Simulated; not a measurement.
Wanted: an absorber whose onset lies between 1.0 and 1.6 eV, as computed with an electronic-structure code, r2SCAN, independent particles, without spin-orbit coupling.

Question: Which candidate fits best?
A. BaTiO3 (Pm-3m)
B. CsPbCl3 (Pm-3m)
C. RbBr (Fm-3m)
D. InP (F-43m)

Answer: D. InP: onset 1.24 eV, n(1550 nm) = 3.18, ε∞ 9.62; BaTiO3: onset 2.28 eV, n(1550 nm) = 2.49, ε∞ 6.06; RbBr: onset 4.97 eV, n(1550 nm) = 1.63, ε∞ 2.64; CsPbCl3: onset 2.31 eV, n(1550 nm) = 1.98, ε∞ 3.87. Onset means α over 10⁴ cm⁻¹ along the first axis, or the direct gap if that lies higher, at a semilocal gap, which is as a rule too small; an indirect gap lets a real crystal absorb weakly lower down.

Measured cost of this study's runs, whether or not they are used above, on shared hosts:

| run | level | formula | atoms | k-mesh | cutoff | dense mesh | hardware | wall time |
| --- | --- | --- | --- | --- | --- | --- | --- | --- |
| SCF and bands | PBE | BaTiO3 | 5 | 6×6×6 | 420 eV | – | 4 threads of Intel Xeon Platinum 8259CL at 2.50GHz (Skylake/Cascade Lake) | 7.3 s |
| SCF and optical response | r2SCAN | BaTiO3 | 5 | 6×6×6 | 500 eV | 6×6×6 | 4 threads of Intel Xeon Platinum 8259CL at 2.50GHz (Skylake/Cascade Lake) | 19 s |
| SCF and bands | PBE | InP | 2 | 7×7×7 | 420 eV | – | 4 threads of Arm Neoverse V1 | 1.1 s |
| SCF and optical response | r2SCAN | InP | 2 | 7×7×7 | 500 eV | 8×8×8 | 4 threads of Arm Neoverse V1 | 10 s |
| SCF and bands | PBE | RbBr | 2 | 6×6×6 | 420 eV | – | 4 threads of Intel Xeon 6975P-C (Granite Rapids) | 0.54 s |
| SCF and optical response | r2SCAN | RbBr | 2 | 6×6×6 | 500 eV | 8×8×8 | 4 threads of Intel Xeon 6975P-C (Granite Rapids) | 5.5 s |
| SCF and bands | PBE | CsPbCl3 | 5 | 4×4×4 | 420 eV | – | 4 threads of Arm Neoverse V1 | 3.2 s |
| SCF and optical response | r2SCAN | CsPbCl3 | 5 | 4×4×4 | 500 eV | 4×4×4 | 4 threads of Arm Neoverse V1 | 34 s |
